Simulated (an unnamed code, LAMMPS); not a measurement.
**Liquid mixture of sulfolane and H2O at 440 K (192 atoms): cost and accuracy of settings**

Aim: see how far forces, energy, pressure and gap of liquid mixture of sulfolane and H2O at 440 K (192 atoms) move when the settings change, and what each change costs. A setting counts as converged where the r.m.s. difference of forces stays under 1 % of the r.m.s. force.

Method: Kohn-Sham DFT, PBE+D3(BJ), PAW (set soft_2), plane waves, in the unnamed code.

Most raw output is cut from this account.

## 1. Set-up

The cell holds 192 atoms: 28 O, 12 S, 48 C and 104 H. Cell: a = 13.149 Å, b = 13.149 Å, c = 13.149 Å, α = 90.0°, β = 90.0°, γ = 90.0°. 12 sulfolane, 4 H2O placed at random, at 1.11 g/cm³; overlaps pushed apart, then 10 ps at 490 K with MMFF94 bonds, angles, torsions, charges and radii (Halgren, J. Comput. Chem. 17, 490 (1996)) in harmonic and 12-6 forms; SPC/E water (Berendsen, Grigera and Straatsma, J. Phys. Chem. 91, 6269 (1987)). Snapshot after 20 ps at 440 K and fixed volume.

Limits known from the start: The network of contacts between molecules at the start is that of the classical potential that made the cell, and needn't be the one that DFT or experiment would give. The density was typed from a rule of thumb and may lie off the real one at this temperature. The Brillouin zone is sampled at Γ only, in a cell whose shortest periodic width is 13 Å.

## 2. How the cell was made

A classical potential supplies the starting structure, since it reaches far longer times than DFT.

This step: classical MD, MMFF94 bonds, angles, torsions, charges and radii (Halgren, J. Comput. Chem. 17, 490 (1996)) in harmonic and 12-6 forms; SPC/E water (Berendsen, Grigera and Straatsma, J. Phys. Chem. 91, 6269 (1987)) (LAMMPS 22 Jul 2025 - Update 4).

Contents of in.lmp:

```
# liquid mixture of sulfolane and H2O
units real
atom_style full
boundary p p p
bond_style harmonic
angle_style harmonic
dihedral_style opls
improper_style harmonic
special_bonds lj 0 0 0.5 coul 0 0 0.75
read_data data.lmp
neigh_modify delay 0 every 1 check yes one 4000
comm_modify cutoff 12.0
timestep 0.5
thermo_style custom step time temp pe press density
thermo_modify norm yes
# push overlapping molecules apart
pair_style soft 2.6
pair_coeff * * 0.0
variable a equal ramp(1,60)
fix ad all adapt 1 pair soft a * * v_a
velocity all create 490 5276 mom yes dist gaussian
fix lim all nve/limit 0.03
fix lan all langevin 490 490 50 5277 zero yes
thermo 1000
run 3000 post no
unfix ad
pair_style lj/cut/coul/long 9.0
pair_modify mix arithmetic tail yes
pair_coeff 1 1 0.0763 3.0960   # O
pair_coeff 2 2 0.2681 3.4180   # S
pair_coeff 3 3 0.0678 3.3680   # C
pair_coeff 4 4 0.0216 2.5400   # H
pair_coeff 5 5 0.1553 3.1660   # O
pair_coeff 6 6 0.0000 1.0000   # H
# [... 19 lines left out ...]
compute msd all msd com yes
thermo 5000
fix md all nvt temp 440 440 100
run 20000 post no
print "== T440: mean square displacement over the hold $(c_msd[4]:%.2f) A^2"
unfix md
uncompute msd
write_dump all custom T440.dump id type xs ys zs modify sort id
```

Started as:

```sh
$ lmp -in in.lmp -log none -nocite
```

The input also reads data.lmp (atoms, bonds and types; not printed here).

## 3. Plane-wave single point

The first run fixes the reference, at a cutoff of 420 eV.

Contents of input.yaml:

```yaml
crystal:
  lattice:
    - [13.14856, 0.0, 0.0]
    - [0.0, 13.14856, 0.0]
    - [0.0, 0.0, 13.14856]
  atoms:
    - { symbol: O, position: [0.40239, 0.26098, 0.99351] }
    - { symbol: S, position: [0.41992, 0.18673, 0.90926] }
    - { symbol: O, position: [0.5204, 0.15668, 0.88084] }
    - { symbol: C, position: [0.35903, 0.22721, 0.79571] }
    - { symbol: C, position: [0.26698, 0.15771, 0.77634] }
    - { symbol: C, position: [0.29157, 0.05495, 0.83027] }
    - { symbol: C, position: [0.3491, 0.07447, 0.9275] }
    - { symbol: H, position: [0.33784, 0.30967, 0.80231] }
    - { symbol: H, position: [0.41448, 0.2117, 0.73934] }
    - { symbol: H, position: [0.23893, 0.15106, 0.69796] }
    - { symbol: H, position: [0.20361, 0.18842, 0.81989] }
    - { symbol: H, position: [0.23216, 0.01341, 0.85475] }
    - { symbol: H, position: [0.33773, 0.01462, 0.7783] }
    - { symbol: H, position: [0.39401, 0.01766, 0.95046] }
    - { symbol: H, position: [0.30059, 0.09897, 0.99098] }
    - { symbol: O, position: [0.57828, 0.70179, 0.03782] }
    - { symbol: S, position: [0.62229, 0.66258, 0.12946] }
    - { symbol: O, position: [0.5743, 0.6902, 0.22305] }
    - { symbol: C, position: [0.74777, 0.6847, 0.13517] }
    - { symbol: C, position: [0.79272, 0.5967, 0.07177] }
    - { symbol: C, position: [0.73578, 0.50575, 0.10809] }
    - { symbol: C, position: [0.62549, 0.52836, 0.1133] }
    - { symbol: H, position: [0.76742, 0.75219, 0.0933] }
    - { symbol: H, position: [0.77997, 0.6931, 0.21331] }
    - { symbol: H, position: [0.87471, 0.59914, 0.09042] }
    - { symbol: H, position: [0.78046, 0.62209, 0.98836] }
    - { symbol: H, position: [0.7491, 0.4423, 0.0646] }
    - { symbol: H, position: [0.76455, 0.48022, 0.18191] }
    - { symbol: H, position: [0.6055, 0.49988, 0.19195] }
    - { symbol: H, position: [0.57742, 0.50387, 0.04624] }
    - { symbol: O, position: [0.60874, 0.73108, 0.54753] }
    - { symbol: S, position: [0.6531, 0.8265, 0.57463] }
    [... 154 atom lines left out ...]
    - { symbol: O, position: [0.11286, 0.93606, 0.72423] }
    - { symbol: H, position: [0.16205, 0.94801, 0.66746] }
    - { symbol: H, position: [0.09318, 0.00269, 0.75517] }
    - { symbol: O, position: [0.57754, 0.57136, 0.41526] }
    - { symbol: H, position: [0.58724, 0.62734, 0.46582] }
    - { symbol: H, position: [0.53345, 0.59595, 0.35838] }
kpoints:
  mp_grid: { grid: [1, 1, 1] }
hamiltonian:
  xc: pbe
  dispersion: d3bj
scf:
  occupations: { method: fixed }
output:
  forces: true
  stress: true
  populations: true
  dos:
    method: { smearing: { sigma: 0.15 } }
    de: 0.1
    projected: { site_lists: { C: [C], H: [H], O: [O], S: [S] } }
  eigenvalues: true
  write_density: true
  write_potential: true
  volumetric_format: npy
  elf: true
```

Started as:

```sh
$ dft run input.yaml --threads 8 --pin off --max-ram 15872MiB --backend cpu --events-out ev --progress --plain --runs-dir out
```

The job ended after 16 s (8 threads of Intel Xeon at 2.60GHz (Ice Lake), shared host; peak memory 3.2 GiB).

The program notes that the exchange-correlation potential is rough where the density is thin.

Numbers from this run:

- free energy: -40408.6068 eV
- free energy per atom: -210.4615 eV/atom
- SCF cycles: 11
- pressure: 3.892 GPa
- r.m.s. force component: 1.171 eV/Å
- longest force: 5.758 eV/Å
- Fermi energy: -0.9504 eV
- gap (highest filled to lowest empty level): 4.707 eV
- spilling of the projection: 0.01866

The r.m.s. force component of 1.2 eV/Å and the pressure of 3.9 GPa set the scale for the differences below.

## 4. Charge +1 (smearing 0.025 eV, spin polarised)

One electron is taken out with the atoms held, which probes the frontier levels; spin is allowed. Besides, the occupations change to fermi-dirac smearing of 0.025 eV.

input.yaml, the sections that differ from step 3:

```yaml
total_charge: 1
scf:
  occupations: { method: fermi_dirac, width: 0.025 }
  lower_state_search: "off"
output:
  forces: true
  stress: true
  populations: true
  dos:
    method: { smearing: { sigma: 0.08 } }
    de: 0.1
    projected: { site_lists: { C: [C], H: [H], O: [O], S: [S] } }
  eigenvalues: true
  write_density: true
  write_potential: true
  volumetric_format: npy
magnetization:
  spin_polarized: true
# crystal, kpoints, hamiltonian: as in step 3
```

It took 57 s on 8 threads; peak memory 5.4 GiB.

The program notes that spin was on with no starting moments.

Keys that differ from the reference: magnetization.spin_polarized = true, scf.lower_state_search = "off", scf.occupations.method = "fermi_dirac", scf.occupations.width = 0.025 and total_charge = 1.

Forces differ from the reference by 55 meV/Å r.m.s., 4.7 % of their size. It took 57 s and 50 cycles; the reference's time can't be set against it, since the two runs asked for unlike analyses. The charged cell sits on a uniform background, and 7 levels, counted over both spins, are partly filled, with a moment of 0.86 μB; smearing, self-interaction or a start without moments can each leave the charge so.

The run gave:

- free energy: -40407.2043 eV
- free energy per atom: -210.4542 eV/atom
- SCF cycles: 50
- pressure: 4.026 GPa
- r.m.s. force component: 1.166 eV/Å
- longest force: 5.752 eV/Å
- Fermi energy: -1.569 eV
- levels partly filled by over 2 per cent: 7
- total moment: 0.8562 μB
- absolute moment: 0.9222 μB
- spilling of the projection: 0.01863

Length of the force by element and coordination:

```csv
element,coordination,atoms,mean length of the force (eV/Å),spread,least,most
C,all,48,2.52,1.11,0.609,5.75
H,all,104,1.39,0.843,0.321,4.16
O,all,28,1.49,0.802,0.297,3.00
O,1,24,1.64,0.774,0.297,3.00
O,2,4,0.614,0.0635,0.538,0.706
S,all,12,2.19,0.727,1.30,3.50
```

Löwdin charges by element and coordination (they lack the spilled electrons, 0.052 e an atom on average):

```csv
element,coordination,atoms,mean charge (e),spread,least,most
C,all,48,-0.375,0.105,-0.518,-0.237
H,all,104,0.231,0.052,0.159,0.406
O,all,28,-0.738,0.026,-0.765,-0.663
O,1,24,-0.748,0.0095,-0.765,-0.730
O,2,4,-0.679,0.0139,-0.699,-0.663
S,all,12,2.13,0.0302,2.08,2.19
```

Magnetic moments by element and coordination:

```csv
element,coordination,atoms,mean moment (μB),spread,least,most
C,all,48,9.0e-4,0.0013,0,0.0063
H,all,104,2.0e-4,5.0e-4,-7.0e-4,0.003
O,all,28,0.0109,0.013,4.0e-4,0.0512
O,1,24,0.0076,0.0089,4.0e-4,0.0336
O,2,4,0.0306,0.0157,0.0088,0.0512
S,all,12,2.0e-4,3.0e-4,0,9.0e-4
```

Density of states as counts of states in windows of 1 eV (from the Fermi level), total and the larger projections:

```csv
from (eV),to (eV),total up,total down,C p,O p,H s,S p,C s
-14,-13,0.0,0.0,0.0,0.0,0.0,0.0,0.0
-13,-12,11.6,11.6,2.3,0.1,5.0,2.4,13.0
-12,-11,10.8,10.8,3.9,0.4,3.3,1.8,7.8
-11,-10,1.6,1.6,0.6,0.1,0.5,0.3,1.1
-10,-9,0.0,0.0,0.0,0.0,0.0,0.0,0.0
-9,-8,13.2,13.2,8.3,0.9,6.3,2.6,7.0
-8,-7,10.8,10.8,6.0,2.4,4.6,0.5,3.9
-7,-6,14.9,14.7,13.0,6.1,5.5,2.5,0.3
-6,-5,17.9,17.9,14.2,8.2,5.7,3.2,0.5
-5,-4,36.0,35.8,27.5,19.2,11.6,7.4,1.3
-4,-3,15.2,15.3,14.5,6.7,6.1,1.6,0.3
-3,-2,30.2,30.1,36.3,9.6,11.9,0.5,0.5
-2,-1,29.1,28.9,16.1,31.0,8.1,0.2,0.3
-1,0,36.1,34.5,13.3,48.8,5.5,0.6,0.5
0,1,0.6,2.8,0.8,2.3,0.1,0.0,0.0
1,5,0.0,0.0,0.0,0.0,0.0,0.0,0.0
```

The curve was stored every 0.100 eV, coarse against its broadening of 0.08 eV, so these counts are rough.

Between -22 and -14 eV lie 80 more states.

The levels nearest the highest filled one (over half full), pooled over k-points and spins:

```csv
level less the highest filled one (eV),occupation
-0.0715,0.973
-0.0586,0.956
-0.0395,0.909
-0.0256,0.852
-0.0059,0.723
0,0.674
5.39,0
5.39,0
5.69,0
5.70,0
5.78,0
5.78,0
```

Spin density in the bc plane at fractional x = 0.252, with atoms of C and H and O and S within 0.2 Å of it.

Ten even steps from '0' (-0.04 × 1e-2 e/Å³) to '9' (2.96 × 1e-2 e/Å³), each cell a mean:
```
0000000000000000000000000000000000000
0000000000000000000000000000000000000
0000000000000000000000000000000000000
1210000000000000000000000000000000000
0110000000000000000000000000000000000
0000000000000000000000000000000000000
0000000000000000000000000000000000000
0000000000000000000000000000000000000
0000000000000000000000000000000000000
0000000000000000000000000000000013121
0000000000000000000000000000000039431
0000000000000000000000000000000001000
0000000000000000000000000000000000000
0000000000000000000000000000000000000
0000000000000000000000000000000000000
0000000000000000000000000000000000000
0000000000000000000000000000000000000
0000000000000000000000000000000000000
0000000000000000000000000000000000000
0000000000000000000000000000000000000
0000000000000000000000000000000010000
0000000000000000000000000000000000000
0000000000000000000000000000000000000
0000000000000000000000000000000000000
```
Columns run along b (13.1 Å), rows up along c (13.1 Å). Atoms in or near the plane, at fractional coordinates: C at (0.16, 0.78), H at (0.15, 0.70), C at (0.69, 0.74), H at (0.63, 0.89), H at (0.77, 0.74), C at (0.36, 0.34), C at (0.26, 0.38), O at (0.88, 0.35), S at (0.82, 0.25), O at (0.49, 0.02), H at (0.29, 0.10).

Valence density in the bc plane at fractional x = 0.252, with atoms of C and H and O and S within 0.2 Å of it. It is the smooth field of the valence electrons, not physical close to the nuclei.

Values in e/Å³, 13 rows by 16 columns, each cell a mean:
```
0.1 0.2 0.1 0.0 0.0 0.1 0.4 0.9 0.7 0.1 0.1 0.0 0.0 0.0 0.0 0.0
1.0 0.5 0.2 0.1 0.0 0.3 0.5 0.1 0.0 0.4 0.9 0.1 0.0 0.0 0.0 0.2
0.8 0.9 1.4 0.7 0.1 0.1 0.1 0.0 0.0 0.2 0.7 0.6 0.2 0.0 0.0 0.1
0.1 0.3 1.4 0.4 0.0 0.0 0.0 0.0 0.0 0.1 1.1 1.4 0.9 0.1 0.0 0.0
0.0 0.0 0.2 0.1 0.0 0.0 0.0 0.0 0.0 0.1 0.3 0.2 0.1 0.0 0.3 0.2
0.1 0.0 0.0 0.0 0.0 0.0 0.0 0.0 0.1 1.1 0.6 0.1 0.0 0.2 2.9 2.1
0.0 0.0 0.1 0.2 0.1 0.1 0.3 0.2 0.1 0.3 0.2 0.0 0.0 0.1 0.7 0.6
0.0 0.0 0.1 0.8 1.2 0.6 0.6 0.2 0.0 0.0 0.0 0.0 0.0 0.5 0.8 0.1
0.0 0.0 0.1 0.8 1.0 1.5 1.2 0.1 0.0 0.2 0.3 0.1 0.3 2.3 3.3 0.2
0.0 0.0 0.0 0.1 0.1 0.5 0.4 0.0 0.1 0.6 1.0 0.3 0.8 1.0 0.6 0.1
0.0 0.0 0.0 0.0 0.0 0.1 0.0 0.0 0.0 0.2 0.3 0.1 0.4 2.4 2.6 0.1
0.0 0.0 0.0 0.1 0.7 0.4 0.1 0.2 0.1 0.0 0.0 0.0 0.1 0.8 1.1 0.1
0.0 0.1 0.0 0.1 0.2 0.3 0.3 3.1 2.8 0.1 0.0 0.0 0.0 0.0 0.0 0.0
```
Columns run along b (13.1 Å), rows up along c (13.1 Å). Atoms in or near the plane, at fractional coordinates: C at (0.16, 0.78), H at (0.15, 0.70), C at (0.69, 0.74), H at (0.63, 0.89), H at (0.77, 0.74), C at (0.36, 0.34), C at (0.26, 0.38), O at (0.88, 0.35), S at (0.82, 0.25), O at (0.49, 0.02), H at (0.29, 0.10).

## 5. Support functions high

The cell is solved in localised support functions. Besides, the program derives a nominal cutoff of 631 eV for this run, against the reference's 420.

This step: Kohn-Sham DFT, PBE+D3(BJ), PAW (set soft_2), localised support functions (high) (unnamed code).

input.yaml, the sections that differ from step 4:

```yaml
scf:
  occupations: { method: fixed }
  eigensolver: { kind: { support_functions: { accuracy: high } } }
  max_iter: 150
output:
  forces: true
  stress: true
  populations: true
  dos:
    method: { smearing: { sigma: 0.1 } }
    de: 0.1
    projected: { site_lists: { C: [C], H: [H], O: [O], S: [S] } }
  eigenvalues: true
# crystal, kpoints, hamiltonian: as in step 4
# total_charge: removed
# magnetization: removed
```

Wall time 5 min (8 threads); peak memory 13 GiB; 39 min of CPU time.

The program notes that the band table was not solved further than the SCF left it and it switched symmetry off.

Keys that differ from the reference: support_functions.accuracy = "high" and scf.max_iter = 150.

Forces differ from the reference by 6.2 meV/Å r.m.s., 0.53 % of their size, within a tolerance of 1 %; the energy by -4.2 meV/atom and the pressure by -0.032 GPa. It took 5 min and 19 cycles; the reference's time can't be set against it, since the two runs asked for unlike analyses.

## 6. Support functions medium

With localised support functions most steps grow linearly with size, though the diagonalisation grows faster unless the density matrix is cut; this run measures error and cost at this size. Besides, the program derives a nominal cutoff of 464 eV for this run, against the reference's 420.

This step: Kohn-Sham DFT, PBE+D3(BJ), PAW (set soft_2), localised support functions (medium) (unnamed code).

input.yaml: that of step 5 with these lines changed.

```diff
@@ -14,3 +14,3 @@
   occupations: { method: fixed }
-  eigensolver: { kind: { support_functions: { accuracy: high } } }
+  eigensolver: { kind: { support_functions: { accuracy: medium } } }
   max_iter: 150
```

Run time: 80 s. Hardware: 8 threads; peak memory 3.9 GiB; 10 min of CPU time.

Keys that differ from the reference: support_functions.accuracy = "medium" and scf.max_iter = 150.

Forces differ from the reference by 6.2 meV/Å r.m.s., 0.53 % of their size, within a tolerance of 1 %; the energy by -4.1 meV/atom and the pressure by -0.027 GPa. It took 80 s and 14 cycles; the reference's time can't be set against it, since the two runs asked for unlike analyses.

## 7. Cutoff 200 eV

A lower cutoff means fewer plane waves; the question is what that does to the forces. It goes from 420 to 200 eV.

This step: Kohn-Sham DFT, PBE+D3(BJ), PAW (set soft_2), plane waves (unnamed code).

input.yaml, the sections that differ from step 6:

```yaml
scf:
  occupations: { method: fixed }
output:
  forces: true
  stress: true
  populations: true
  dos:
    method: { smearing: { sigma: 0.08 } }
    de: 0.1
    projected: { site_lists: { C: [C], H: [H], O: [O], S: [S] } }
  eigenvalues: true
basis:
  ecutwfc: "200 eV"
# crystal, kpoints, hamiltonian: as in step 6
```

The job ended after 7.3 s (8 threads; peak memory 1.4 GiB; 48 s of CPU time).

The program notes that the cutoff lies under the one recommended for these potentials.

Forces differ from the reference by 506 meV/Å r.m.s., 43 % of their size, far over a tolerance of 1 %; the energy by +1529 meV/atom, the pressure by +2.4 GPa and the gap by -0.14 eV. The setting is coarser than the default on purpose.

## 8. What each setting buys

Differences are against the plane-wave reference (Kohn-Sham DFT, PBE+D3(BJ), PAW (set soft_2), plane waves), whose r.m.s. force component is 1.17 eV/Å. Energies are set beside the reference only for runs with its functional, potentials and electron count. The program adds a Pulay correction for the finite basis to its stress, so pressure follows the cutoff otherwise than in a code without one. Times are for 8 threads of Intel Xeon at 2.60GHz (Ice Lake), shared host. The reference's time includes ELF and grids, which some other runs skip.

```csv
run,"Δ force, r.m.s. (meV/Å)",share of r.m.s. force (%),Δ energy (meV/atom),Δ pressure (GPa),Δ gap (eV),cycles,time,host memory (GiB)
reference,-,-,-,-,-,11,16 s,3.2
"charge +1 (smearing 0.025 eV, spin polarised)",54.6,4.66,-,-,-,50,57 s,5.4
support functions high,6.22,0.531,-4.16,-0.0316,5.0e-4,19,5 min,13
support functions medium,6.22,0.531,-4.11,-0.0271,-5.0e-4,14,80 s,3.9
cutoff 200 eV,506,43.3,1529,2.42,-0.142,11,7.3 s,1.4
```

[end of part 1 of 2]

[Logs are printed without paths, hosts, clocks, repeated set-up lines and the standing remarks that a program may print on its own settings, such as how far it seeks lower states.]

[Hosts, paths, dates, database ids (printed as entryN), source tags and the programs' standing remarks are cut or masked in the printed files.]

[The MMFF94 radii named for the starting cell were scaled by 0.96; in molecules described by MMFF94, hydrogen bound to N, O or S took a small fixed 12-6 site in their place.]
